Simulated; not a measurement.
NaCl (Halite), computed twice by G0W0.

```
Na Cl
1.0
     0.00000    2.82005    2.82005
     2.82005    0.00000    2.82005
     2.82005    2.82005    0.00000
Na Cl
1 1
Direct
  0.00000 0.00000 0.00000
  0.50000 0.50000 0.50000
```

The cell and positions come from the Crystallography Open Database and are kept as given unless a step says otherwise.

The first (start PBE, 6×6×6 mesh, 133 empty bands, screening to 120 eV, hard PAW files; 1 × NVIDIA H100 80GB HBM3 (shared by 6 runs) with 3 threads of AMD EPYC 7R13 (Zen 3), shared host) gave, on its mesh: starting gap 5.11 eV, G0W0 gap 7.80 eV, RPA ε∞ (mean) 2.34, 23 s.

The second gave: starting gap 4.69 eV, G0W0 gap 7.63 eV, RPA ε∞ (mean) 2.46, 34 s.

Question: What was changed in the input? Choose among start, files, mesh, bands and cutoff, frequency model or another key.

Changed: start from PBE to LDA and files from hard PAW to default PAW. A jump of this size in the start, with ε∞ moving the other way, marks another functional. Other changes could give like numbers; this is the one that was made.

Limits: not at the basis limit.

[Paths, hosts, dates, memory and timing lines, banners, echoed tables and standing remarks are left out of the program output.]

[Logs are printed without paths, hosts, clocks, repeated set-up lines and the standing remarks that a program may print on its own settings, such as how far it seeks lower states.]

[Runs of the session that timed out or met a known fault of the program may be left out.]

[Cells called generated may have been cut or substituted from an entry of the Crystallography Open Database or the Materials Project.]

[Hosts, paths, dates, database ids (printed as entryN), source tags and the programs' standing remarks are cut or masked in the printed files.]
